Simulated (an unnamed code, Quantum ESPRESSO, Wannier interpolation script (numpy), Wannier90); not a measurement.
# Do two codes agree on the Hall response of PdRh?, part 2 of 2

The same cell of PdRh goes through two programs. Which numbers are robust?

unnamed code, and Quantum ESPRESSO with Wannier90; PBE, plane waves, spinors with spin–orbit coupling; Wannier interpolation.

So far. Step 4 (Sums over the zone): On the meshes from coarse to fine the spin Hall component z:xy at 300 K reads 956, 1018 and 1101 (hbar/e) S/cm. The last step changes it by about 8 %, in the same direction as the step before and not much less, so it is still drifting. Step 5 (The state with spin–orbit coupling, Quantum ESPRESSO): The run, held to time reversal, converged; its Fermi energy lies at 20.20 eV on this program's zero.

In doubt: a PseudoDojo file used here is known to give poor structures and forces (step 9), which bears on pressures, cells, forces and phonons.

## Step 9: Interpolation on dense meshes

Level of this step: Wannier interpolation of PBE plane-wave DFT on spinors with spin-orbit coupling, PseudoDojo norm-conserving fully relativistic potentials; rigid bands, intrinsic parts (Wannier interpolation script (numpy)).

The same sums are made on Wannier90's model.

A script takes Wannier90's subspace and gauge as they are, with no iterations of its own, and reads the exact spin matrices. Pairs of states closer than 0.02 eV are damped in the spin and orbital sums (the key broadening serves the optics alone). Meshes are rounded to multiples of the Wannier mesh, and the results are averaged over the point group, which imposes its zeros and equalities. 

Contents of berry.in:

```
seed = w
model = wannier90
reduce_mesh = true
fermi_energy = 20.19635
temperature = 300
threads = 2
electrons = 19
meshes = 18 18 18  36 36 36  54 54 54
outer_window = 12.68 63.66
frozen_window = 12.68 23.2
broadening = 0.1
```

Launch:

```bash
python berry.py berry.in
```

Output:

```text
Wannier interpolation of Berry-phase quantities

 bands 74, functions 36, k-points 216 (6 6 6), neighbours 8
 states in the outer window: 66 to 72; frozen: 20 to 24
 subspace: Omega_I = 27.2988 A^2 [...]; least singular value of the projections 1.49e-01; [...]; share on the trial orbitals 0.9948
 total spread 47.7010 A^2
   n      centre (A)                     spread (A^2)
   1    0.0000    0.0000    0.0000     1.9561
   2    0.0000    0.0000    0.0000     1.9561
   3    0.0000    0.0000    0.0000     2.1037
   4    0.0000    0.0000    0.0000     2.1037
   5    0.0000    0.0000    0.0000     2.0124
   6    0.0000    0.0000    0.0000     2.0124
[...]
sums are averaged over 24 operations of the point group (12 with time reversal)
 Fermi level of the model for 19 electrons at 300 K: 20.2111 eV (+15 meV from the typed one)
 model ready after 11 s

 anomalous Hall conductivity at the Fermi level (S/cm)
   mesh            T = 0: yz          zx          xy    |  T: yz          zx          xy       seconds   points summed
   18   18   18          0.0         0.0         0.0  |         0.0         0.0         0.0       8.5      5832
   36   36   36          0.0         0.0         0.0  |         0.0         0.0         0.0       9.8      6912
   54   54   54          0.0         0.0         0.0  |         0.0         0.0         0.0      25.7     18360
 mesh 18 18 18: spin Hall z:xy x:yz y:zx     957.5    1288.9    1300.9; orbital    2013.5     364.4    2657.2; Nernst   0.000   0.000   0.000
 mesh 36 36 36: spin Hall z:xy x:yz y:zx    1011.1    1339.4    1360.8; orbital    2209.5     403.3    2510.2; Nernst   0.000   0.000   0.000
 mesh 54 54 54: spin Hall z:xy x:yz y:zx    1098.8    1326.0    1330.5; orbital    2211.6     374.1    2528.1; Nernst   0.000   0.000   0.000
 largest part removed by the averaging on the shifted mesh 18 18 18 (noise of model and mesh): ahc 0, shc 187, ohc 216

 at the Fermi level, T = 300 K: states below 19.000, density of states 3.741 /eV a cell
[...]
plasma energies xx yy zz (eV):    6.916    6.916    6.957
[...]
spin Hall conductivity ((hbar/e) S/cm); rows current, columns field
   x       -27.5        0.0        0.0
             0.0       27.5     1326.0
             0.0    -1330.5        0.0
   y         0.0       27.5    -1326.0
            27.5        0.0        0.0
          1330.5        0.0        0.0
   z         0.0     1098.8        0.0
         -1098.8        0.0        0.0
             0.0        0.0        0.0
 orbital (atom-centred) Hall conductivity ((hbar/e) S/cm); rows current, columns field
   x       330.3        0.0        0.0
             0.0     -330.3      374.1
             0.0    -2528.1        0.0
   y         0.0     -330.3     -374.1
          -330.3        0.0        0.0
          2528.1        0.0        0.0
   z         0.0     2211.6        0.0
         -2211.6        0.0        0.0
             0.0        0.0        0.0
[...]
done after 55 s
```

The job ended after 55 s (2 threads of Arm Neoverse V2, shared host; peak memory 0.74 GiB; 1.7 min of CPU time).

The model follows the run's bands within 1.5 eV of the Fermi energy to 4.5 meV r.m.s. and 56 meV at worst, inside the 50 and 400 meV that were set as limits.

On the meshes from coarse to fine the spin Hall component z:xy at 300 K reads 958, 1011 and 1099 (hbar/e) S/cm. The last step changes it by about 8 %, in the same direction as the step before and not much less, so it is still drifting.

## Step 10: The two chains compared

Potentials: PAW in the unnamed code, norm-conserving in Quantum ESPRESSO. Cutoffs 420 and 1020.4 eV, self-consistent meshes 9×9×9 and 9×9×9, smearing 0.05 and 0.05 eV.

| quantity | unnamed code | Quantum ESPRESSO |
| --- | --- | --- |
| spin Hall conductivity ((hbar/e) S/cm) | 1101 | 1099 |
| miss along the path near the Fermi energy, r.m.s. (eV) | 0.003428 | 0.0045 |

The runs together, line z:xy. Table of spin Hall conductivity, z:xy by shift of the Fermi energy, zero at the neutral filling; values in (hbar/e) S/cm:

| shift of the Fermi energy (eV) | unnamed code | Quantum ESPRESSO |
| --- | --- | --- |
| -1.50 | 58.8 | 57.3 |
| -1.40 | 143 | 145 |
| -1.30 | 95.7 | 93.4 |
| -1.20 | -37.6 | -34.9 |
| -1.10 | -26.1 | -29 |
| -1.00 | 171 | 161 |
| -0.90 | 248 | 243 |
| -0.80 | 352 | 342 |
| -0.65 | 499 | 492 |
| -0.55 | 730 | 719 |
| -0.45 | 971 | 964 |
| -0.35 | 1124 | 1134 |
| -0.25 | 1051 | 1056 |
| -0.15 | 888 | 886 |
| -0.05 | 958 | 960 |
| 0.00 | 1101 | 1099 |
| 0.05 | 1295 | 1291 |
| 0.15 | 1524 | 1521 |
| 0.25 | 1399 | 1441 |
| 0.35 | 1289 | 1289 |
| 0.45 | 1174 | 1167 |
| 0.55 | 960 | 954 |
| 0.65 | 780 | 778 |
| 0.80 | 604 | 608 |
| 0.90 | 469 | 470 |
| 1.00 | 343 | 342 |
| 1.10 | 284 | 283 |
| 1.20 | 245 | 245 |
| 1.30 | 218 | 217 |
| 1.40 | 197 | 196 |
| 1.50 | 179 | 178 |

## Step 11: Size in conductance quanta

The volume an atom is 14.81 Å³, and its cube root, d = 2.46 Å, serves as a length scale. One conductance quantum over that length gives (e²/h)/d = 3.874×10⁻⁵ S / 2.46×10⁻⁸ cm = 1575 S/cm. The computed 1099 (ħ/e) × S/cm is 0.70 of that. For a sample with a resistivity of 50 μΩ cm (σ = 2×10⁴ S/cm, a value assumed for the example) the spin Hall angle, θ = (2e/ħ) σ_s/σ, would be 2 × 1099/20000 = 11 %; authors who leave out the factor 2 quote half of that.

## Step 12: Summary of results

* spin Hall conductivity, the unnamed code: 1101 (hbar/e) S/cm
* spin Hall conductivity, Quantum ESPRESSO: 1099 (hbar/e) S/cm

The spin Hall conductivities, 1101 and 1099, differ by 0.18 % of the larger, which lies inside the last mesh step of the sums (88), so no difference between the programs is shown. Along the transition series the intrinsic spin Hall conductivity tends to be negative up to about seven s and d electrons an atom and positive beyond, following the sign of L·S. This crystal has 9.5, and its sign follows the trend. Over the scan the two curves (z:xy) lie furthest apart at a shift of 0.25 eV (1399 against 1441), which is 2.8 % of the larger curve's peak. Both models are summed by one script on like meshes, so this tests the states and the Wannier functions, not the sum. The spin operators differ too: projected for the unnamed code, exact for Quantum ESPRESSO. The orbital Hall values in the logs, 2330 and 2212, rest on different operators (the key l_leaves_out is set in one alone) and can't be compared. Only the intrinsic part is computed; wherever there are carriers, scattering adds side-jump and skew parts of either sign. The cell comes from a database of computed structures and need not be a phase that has been made.

[Logs and program files are shortened in this print: banners, set-up blocks, solver, clock and traceback lines can be left out without a mark of their own.]

[Logs are printed without paths, hosts, clocks, repeated set-up lines and the standing remarks that a program may print on its own settings, such as how far it seeks lower states.]

[Hosts, paths, dates, database ids (printed as entryN), source tags and the programs' standing remarks are cut or masked in the printed files.]

[Where a cell is said to come from a database of computed structures, the database is the Materials Project.]

[Lattice constants of own cells that a recipe calls measured were typed without a cited source.]

[This study's Quantum ESPRESSO runs used version 7.5.]
